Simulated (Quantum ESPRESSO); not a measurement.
**Band extrema and thermoelectric coefficients of NaYS2**

Aim: where do the bands of NaYS2 have their extrema, how heavy are electrons and holes, and what Seebeck coefficient follows?

Method: DFT LDA, scalar-relativistic, plane waves, PseudoDojo norm-conserving pseudopotentials, in Quantum ESPRESSO 7.5.

## 1. The starting structure

Symmetry: R-3m, No. 166, trigonal system. The conventional cell has a = 3.960 Å, b = 3.960 Å, c = 19.867 Å, α = 90.00°, β = 90.00°, γ = 120.00°. Na has 6 S at 2.91 Å nearest. Y has 6 S at 2.74 Å nearest. Nearest to S lie 3 Y at 2.74 Å and 3 Na at 2.91 Å. Farther neighbours and most contacts between anions are not listed.

## 2. A first look on a coarse mesh

A cheap first run: it tells metal from semiconductor and sets the mesh and the occupations of what follows.

File probe.in:

```
 &control
    calculation='scf',
    prefix='x',
    outdir='./tmp',
    pseudo_dir='./pseudo',
    tprnfor=.true.,
    tstress=.true.,
    verbosity='high',
 /
 &system
    ibrav=0,
    nat=4,
    ntyp=3,
    ecutwfc=88.0,
    occupations='smearing',
    smearing='gaussian',
    degauss=0.01,
 /
 &electrons
    conv_thr=1.0d-07,
    mixing_beta=0.7,
    electron_maxstep=100,
 /
ATOMIC_SPECIES
 Na     22.9898  Na.upf
 Y      88.9058  Y.upf
 S      32.0600  S.upf
CELL_PARAMETERS angstrom
     1.980199998    1.143269002    6.622333000
    -1.980199998    1.143269002    6.622333000
     0.000000000   -2.286538004    6.622333000
ATOMIC_POSITIONS crystal
 Na     0.000000000   0.000000000   0.000000000
 Y      0.500000000   0.500000000   0.500000000
 S      0.242600000   0.242600000   0.242600000
 S      0.757400000   0.757400000   0.757400000
K_POINTS automatic
 6 6 6 0 0 0
```

The run is started by

```sh
> OMP_NUM_THREADS=1 mpirun -n 4 pw.x -nk 4 -in probe.in > probe.out
```

What it wrote:

```text
Program PWSCF v.7.5

     This program is part of the open-source Quantum ESPRESSO suite
     for quantum simulation of materials; please cite
         "P. Giannozzi et al., J. Phys.:Condens. Matter 21 395502 (2009);
         "P. Giannozzi et al., J. Phys.:Condens. Matter 29 465901 (2017);
         "P. Giannozzi et al., J. Chem. Phys. 152 154105 (2020);
     in publications or presentations arising from this work. More details at

     Message from routine setup:
     using ibrav=0 with symmetry is DISCOURAGED, use correct ibrav instead

     G-vector sticks info
     --------------------
     sticks:   dense  smooth     PW     G-vecs:    dense   smooth      PW
     Sum        2665    2665    793                67803    67803   10847

     Using Slab Decomposition

     bravais-lattice index     =            0
     lattice parameter (alat)  =      13.2394  a.u.
     unit-cell volume          =     607.0387 (a.u.)^3
     number of atoms/cell      =            4
     number of atomic types    =            3
     number of electrons       =        32.00
     number of Kohn-Sham states=           20
     kinetic-energy cutoff     =      88.0000  Ry
     charge density cutoff     =     352.0000  Ry
     scf convergence threshold =      1.0E-07
     mixing beta               =       0.7000
     number of iterations used =            8  plain     mixing
     Exchange-correlation= SLA  PW   NOGX NOGC
                           (   1   4   0   0   0   0   0)

     celldm(1)=  13.239356  celldm(2)=   0.000000  celldm(3)=   0.000000
     celldm(4)=   0.000000  celldm(5)=   0.000000  celldm(6)=   0.000000

     crystal axes: (cart. coord. in units of alat)
               a(1) = (   0.282645   0.163185   0.945242 )
               a(2) = (  -0.282645   0.163185   0.945242 )
               a(3) = (   0.000000  -0.326370   0.945242 )

     reciprocal axes: (cart. coord. in units 2 pi/alat)
               b(1) = (  1.769004  1.021335  0.352643 )
               b(2) = ( -1.769004  1.021335  0.352643 )
               b(3) = (  0.000000 -2.042670  0.352643 )

     PseudoPot. # 1 for Na read from file:
     ./pseudo/Na.upf
     Pseudo is Norm-conserving, Zval =  9.0
     Using radial grid of 1968 points,  4 beta functions with:
                l(1) =   0
                l(2) =   0
                l(3) =   1
                l(4) =   1

     PseudoPot. # 2 for Y  read from file:
     ./pseudo/Y.upf
     Pseudo is Norm-conserving + core correction, Zval = 11.0
     Using radial grid of 1724 points,  6 beta functions with:
                l(1) =   0
                l(2) =   0
                l(3) =   1
                l(4) =   1
                l(5) =   2
                l(6) =   2

     PseudoPot. # 3 for S  read from file:
     ./pseudo/S.upf
     Pseudo is Norm-conserving + core correction, Zval =  6.0
     Using radial grid of 1132 points,  6 beta functions with:
                l(1) =   0
                l(2) =   0
                l(3) =   1
                l(4) =   1
                l(5) =   2
                l(6) =   2

     atomic species   valence    mass     pseudopotential
     Na                9.00    22.98980     Na( 1.00)
     Y                11.00    88.90580     Y ( 1.00)
     S                 6.00    32.06000     S ( 1.00)

     12 Sym. Ops., with inversion, found

                                    s                        frac. trans.

      isym =  1     identity

 cryst.   s( 1) = (     1          0          0      )
                  (     0          1          0      )
                  (     0          0          1      )

 cart.    s( 1) = (  1.0000000 -0.0000000 -0.0000000 )
                  (  0.0000000  1.0000000  0.0000000 )
                  ( -0.0000000 -0.0000000  1.0000000 )

      isym =  2     180 deg rotation - cart. axis [1,0,0]

 cryst.   s( 2) = (     0         -1          0      )
                  (    -1          0          0      )
                  (     0          0         -1      )

 cart.    s( 2) = (  1.0000000  0.0000000  0.0000000 )
                  (  0.0000000 -1.0000000 -0.0000000 )
                  ( -0.0000000  0.0000000 -1.0000000 )

      isym =  3     120 deg rotation - cryst. axis [0,0,1]

 cryst.   s( 3) = (     0          1          0      )
                  (     0          0          1      )
                  (     1          0          0      )

 cart.    s( 3) = ( -0.5000000 -0.8660254 -0.0000000 )
                  (  0.8660254 -0.5000000  0.0000000 )
                  ( -0.0000000  0.0000000  1.0000000 )

      isym =  4     120 deg rotation - cryst. axis [0,0,-1]

 cryst.   s( 4) = (     0          0          1      )
                  (     1          0          0      )
                  (     0          1          0      )

 cart.    s( 4) = ( -0.5000000  0.8660254 -0.0000000 )
                  ( -0.8660254 -0.5000000  0.0000000 )
                  (  0.0000000  0.0000000  1.0000000 )

      isym =  5     180 deg rotation - cryst. axis [0,1,0]

 cryst.   s( 5) = (    -1          0          0      )
[...]
cart.    s( 5) = ( -0.5000000 -0.8660254  0.0000000 )
[...]
isym =  6     180 deg rotation - cryst. axis [1,1,0]

 cryst.   s( 6) = (     0          0         -1      )
[...]
cart.    s( 6) = ( -0.5000000  0.8660254  0.0000000 )
[...]
isym =  7     inversion

 cryst.   s( 7) = (    -1          0          0      )
[...]
cart.    s( 7) = ( -1.0000000  0.0000000  0.0000000 )
[...]
isym =  8     inv. 180 deg rotation - cart. axis [1,0,0]

 cryst.   s( 8) = (     0          1          0      )
[...]
cart.    s( 8) = ( -1.0000000 -0.0000000 -0.0000000 )
[...]
isym =  9     inv. 120 deg rotation - cryst. axis [0,0,1]

 cryst.   s( 9) = (     0         -1          0      )
[...]
cart.    s( 9) = (  0.5000000  0.8660254  0.0000000 )
[...]
isym = 10     inv. 120 deg rotation - cryst. axis [0,0,-1]

 cryst.   s(10) = (     0          0         -1      )
[...]
cart.    s(10) = (  0.5000000 -0.8660254  0.0000000 )
[...]
isym = 11     inv. 180 deg rotation - cryst. axis [0,1,0]

 cryst.   s(11) = (     1          0          0      )
                  (     0          0          1      )
                  (     0          1          0      )

 cart.    s(11) = (  0.5000000  0.8660254 -0.0000000 )
                  (  0.8660254 -0.5000000  0.0000000 )
[...]
k =-0.2948-0.1702 0.2939 (  8451 PWs)   bands (ev):

[...]
k =-0.2948 1.5320 0.0000 (  8451 PWs)   bands (ev):

[...]
k =-0.2948 1.1916 0.0588 (  8467 PWs)   bands (ev):

[...]
k =-0.2948 0.8511 0.1175 (  8458 PWs)   bands (ev):

[...]
k = 1.1793 0.6809-0.2939 (  8446 PWs)   bands (ev):

[...]
k = 1.1793 0.3404-0.2351 (  8477 PWs)   bands (ev):

[...]
k = 1.1793-0.0000-0.1763 (  8470 PWs)   bands (ev):

[...]
occupation numbers
[...]
k = 0.8845 0.5107-0.1763 (  8456 PWs)   bands (ev):

[...]
occupation numbers
[...]
k = 0.0000-0.0000 0.3526 (  8492 PWs)   bands (ev):

[...]
occupation numbers
[...]
k = 0.0000 1.7022 0.0588 (  8437 PWs)   bands (ev):

[...]
occupation numbers
[...]
k = 0.0000 1.3618 0.1175 (  8463 PWs)   bands (ev):

[...]
7.8622   9.9929  10.2333  10.5426

     occupation numbers
[...]
0.0000   0.0000   0.0000   0.0000

          k = 1.4742 0.8511-0.2351 (  8433 PWs)   bands (ev):

[...]
8.5108   9.3707   9.5564  10.2043

     occupation numbers
[...]
0.0000   0.0000   0.0000   0.0000

          k = 1.4742 0.5107-0.1763 (  8462 PWs)   bands (ev):

   -44.3104 -35.7512 -16.8278 -16.8230 -16.8200 -15.8722 -15.8539 -15.7719
    -5.3935  -5.2601   2.8241   3.0881   3.8907   4.2424   4.4238   5.0355
     8.6791   8.8299  10.4820  10.4871

     occupation numbers
     1.0000   1.0000   1.0000   1.0000   1.0000   1.0000   1.0000   1.0000
     1.0000   1.0000   1.0000   1.0000   1.0000   1.0000   1.0000   1.0000
     0.0000   0.0000   0.0000   0.0000

          k = 0.0000 0.0000-0.5290 (  8468 PWs)   bands (ev):

   -44.3108 -35.7602 -16.8256 -16.8164 -16.8164 -15.8934 -15.7281 -15.7281
    -5.8575  -5.2581   2.9945   3.9059   3.9278   3.9278   5.3884   5.3884
     8.8931   8.8931   9.0649  10.9628

     occupation numbers
     1.0000   1.0000   1.0000   1.0000   1.0000   1.0000   1.0000   1.0000
     1.0000   1.0000   1.0000   1.0000   1.0000   1.0000   1.0000   1.0000
     0.0000   0.0000   0.0000   0.0000

     the Fermi energy is     6.6368 ev

!    total energy              =    -217.73891644 Ry
     estimated scf accuracy    <          7.4E-09 Ry
     smearing contrib. (-TS)   =      -0.00000000 Ry
     internal energy E=F+TS    =    -217.73891644 Ry

     The total energy is F=E-TS. E is the sum of the following terms:
     one-electron contribution =     -89.61333523 Ry
     hartree contribution      =      54.61913508 Ry
     xc contribution           =     -42.00991183 Ry
     ewald contribution        =    -140.73480446 Ry

     convergence has been achieved in   8 iterations

     Forces acting on atoms (cartesian axes, Ry/au):

     atom    1 type  1   force =     0.00000000    0.00000000   -0.00000000
     atom    2 type  2   force =     0.00000000   -0.00000000    0.00000000
     atom    3 type  3   force =     0.00000000    0.00000000   -0.00687120
     atom    4 type  3   force =    -0.00000000   -0.00000000    0.00687120
     The non-local contrib.  to forces
     atom    1 type  1   force =     0.00000000    0.00000000   -0.00000000
     atom    2 type  2   force =    -0.00000000    0.00000000   -0.00000000
     atom    3 type  3   force =    -0.00000000   -0.00000000   -0.01352927
     atom    4 type  3   force =     0.00000000    0.00000000    0.01352927
     The ionic contribution  to forces
     atom    1 type  1   force =    -0.00000000   -0.00000000   -0.00000000
     atom    2 type  2   force =     0.00000000    0.00000000    0.00000000
     atom    3 type  3   force =     0.00000000    0.00000000    2.40625060
     atom    4 type  3   force =     0.00000000   -0.00000000   -2.40625060
     The local contribution  to forces
     atom    1 type  1   force =    -0.00000000    0.00000000    0.00000000
     atom    2 type  2   force =     0.00000000   -0.00000000    0.00000000
     atom    3 type  3   force =     0.00000000   -0.00000000   -2.39653501
     atom    4 type  3   force =    -0.00000000    0.00000000    2.39653501
     The core correction contribution to forces
[...]
The Hubbard contrib.    to forces
     atom    1 type  1   force =     0.00000000    0.00000000    0.00000000
     atom    2 type  2   force =     0.00000000    0.00000000    0.00000000
     atom    3 type  3   force =     0.00000000    0.00000000    0.00000000
     atom    4 type  3   force =     0.00000000    0.00000000    0.00000000
     The SCF correction term to forces
     atom    1 type  1   force =     0.00000000    0.00000000   -0.00000000
     atom    2 type  2   force =     0.00000000    0.00000000    0.00000000
     atom    3 type  3   force =     0.00000000   -0.00000000   -0.00015110
     atom    4 type  3   force =    -0.00000000    0.00000000    0.00015110

     Total force =     0.009717     Total SCF correction =     0.000214

     Computing stress (Cartesian axis) and pressure

          total   stress  (Ry/bohr**3)                   (kbar)     P=      -31.27
  -0.00021597  -0.00000000   0.00000000          -31.77       -0.00        0.00
  -0.00000000  -0.00021597   0.00000000           -0.00      -31.77        0.00
   0.00000000  -0.00000000  -0.00020574            0.00       -0.00      -30.26

     kinetic stress (kbar)  15184.52      0.00      0.00
                                0.00  15184.52     -0.00
                                0.00     -0.00  15183.66

     local   stress (kbar)  -5671.98      0.00      0.00
                                0.00  -5671.98      0.00
                                0.00      0.00  -4298.62

     nonloc. stress (kbar)   -165.82      0.00     -0.00
                                0.00   -165.82     -0.00
                                0.00     -0.00   -167.85

     hartree stress (kbar)   4547.83     -0.00     -0.00
                               -0.00   4547.83      0.00
                               -0.00      0.00   4140.33

     exc-cor stress (kbar)   -469.74      0.00      0.00
                                0.00   -469.74      0.00
                                0.00      0.00   -469.74

     corecor stress (kbar)  -2408.90      0.00      0.00
                                0.00  -2408.90     -0.00
                                0.00     -0.00  -2408.80

     ewald   stress (kbar) -11047.67     -0.00     -0.00
                               -0.00 -11047.67      0.00
                               -0.00      0.00 -12009.25

     hubbard stress (kbar)      0.00      0.00      0.00
                                0.00      0.00      0.00
                                0.00      0.00      0.00

     DFT-D   stress (kbar)      0.00      0.00      0.00
[...]
XDM     stress (kbar)      0.00      0.00      0.00
[...]
dft-nl  stress (kbar)      0.00      0.00      0.00
                                0.00      0.00      0.00
                                0.00      0.00      0.00

     TS-vdW  stress (kbar)      0.00      0.00      0.00
                                0.00      0.00      0.00
                                0.00      0.00      0.00

     MDB     stress (kbar)      0.00      0.00      0.00
                                0.00      0.00      0.00
                                0.00      0.00      0.00

     3D-RISM stress (kbar)      0.00      0.00      0.00
                                0.00      0.00      0.00
                                0.00      0.00      0.00

     Writing all to output data dir ./tmp/x.save/ :
     XML data file, charge density, pseudopotentials, collected wavefunctions

   JOB DONE.
```

It took 41 s on 4 MPI ranks of Arm Neoverse V2, shared host; peak memory 0.15 GiB; 2.7 min of CPU time.

This step gave:

| Quantity | Value |
| --- | --- |
| free energy | -2962.4889 eV |
| energy per atom | -740.6222 eV |
| volume per atom | 22.49 Å³ |
| pressure | -3.127 GPa |
| gap on the ground-state mesh | 2.103 eV |

Force by atom:

```csv
atom,x (eV/Å),y (eV/Å),z (eV/Å),size
Na1,0.000,0.000,0.000,0.000
Y2,0.000,0.000,0.000,0.000
S3,0.000,0.000,-0.177,0.177
S4,0.000,0.000,0.177,0.177
```

The cell starts stretched (-3.1 GPa), and the mesh shows a gap of 2.10 eV.

(Part 1 of 4 ends here.)

[Launcher and loader lines and one remark on files are left out of these logs.]

[Logs are printed without paths, hosts, clocks, repeated set-up lines and the standing remarks that a program may print on its own settings, such as how far it seeks lower states.]

[Hosts, paths, dates, database ids (printed as entryN), source tags and the programs' standing remarks are cut or masked in the printed files.]
